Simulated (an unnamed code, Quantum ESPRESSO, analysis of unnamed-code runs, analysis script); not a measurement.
Entries from a set of simulations; values are calculated unless marked as measured.

### Be3N2 (P6_3/mmc):H_i, transition levels from a 120-atom cell (Quantum ESPRESSO)

The cell holds 121 atoms: 72 Be, 48 N and 1 H. Cell: a = 9.834 Å, b = 9.834 Å, c = 9.713 Å, α = 90.0°, β = 90.0°, γ = 120.0°. It derives from Be3N2 (space group P6_3/mmc). Nearest the centre at fractional (0.500, 0.771, 0.750): N118 at 1.05 Å, H121 at 1.22 Å, Be107 at 1.45 Å, Be48 at 1.45 Å, Be97 at 1.92 Å, Be94 at 2.01 Å, N60 at 2.03 Å, N89 at 2.03 Å.

| Quantity | Value |
| --- | --- |
| method | Quantum ESPRESSO plane-wave DFT, PBEsol, GBRV 1.5 PBEsol potentials; relaxation of all atoms of a defect supercell (and 2 further levels or steps) |
| program | Quantum ESPRESSO 7.5 and analysis script |
| settings of one run | k points one point (1/4, 1/4, 1/4), cutoff 544.228 eV, 269 bands, valence N: 5.0, H: 1.0, Be: 4.0 e, potential kinds N: us, H: us, Be: us, pp set GBRV 1.5 PBEsol, ecut scale 0.9, cell from relaxed with Quantum ESPRESSO at this level in an earlier run |
| cost | 3 runs, 17 min in all on 4 MPI ranks of Intel Xeon Platinum 8488C (Sapphire Rapids), shared host (the runs of this entry) |
| notes | The program’s warnings: the system is metallic, specify occupations. Of the steps between neighbouring charges, (+1/0) (3.36 eV) lies outside the gap. Where such a step puts a carrier into a host band, it costs more at these k-points than at the band edge (no band-filling term is applied), and its value means little; where the carrier stays bound, the too small gap or a large relaxation puts the step outside. What this leaves open: one k-point off the zone centre stands for the whole zone; the host was not tested for a distortion of lower energy; PBEsol makes the gap too small and tends to spread out bound carriers. |
| gap of the host | 3.24 eV |
| level (plus 1/minus 1) | 2.30 eV above the valence top |
| formation energy at charge plus 1, Fermi level at the valence top, the exchanged atoms from their elements | -0.18 eV |

With Quantum ESPRESSO, H_i has (+1/−1) at 2.30 eV above the valence top, in a gap of 3.24 eV (charges −1 to +1 were run). The largest correction, 0.147 eV at charge +1, is 0.119 eV from the point charge and 0.028 eV from the shift.

[Hosts, paths, dates, database ids (printed as entryN), source tags and the programs' standing remarks are cut or masked in the printed files.]
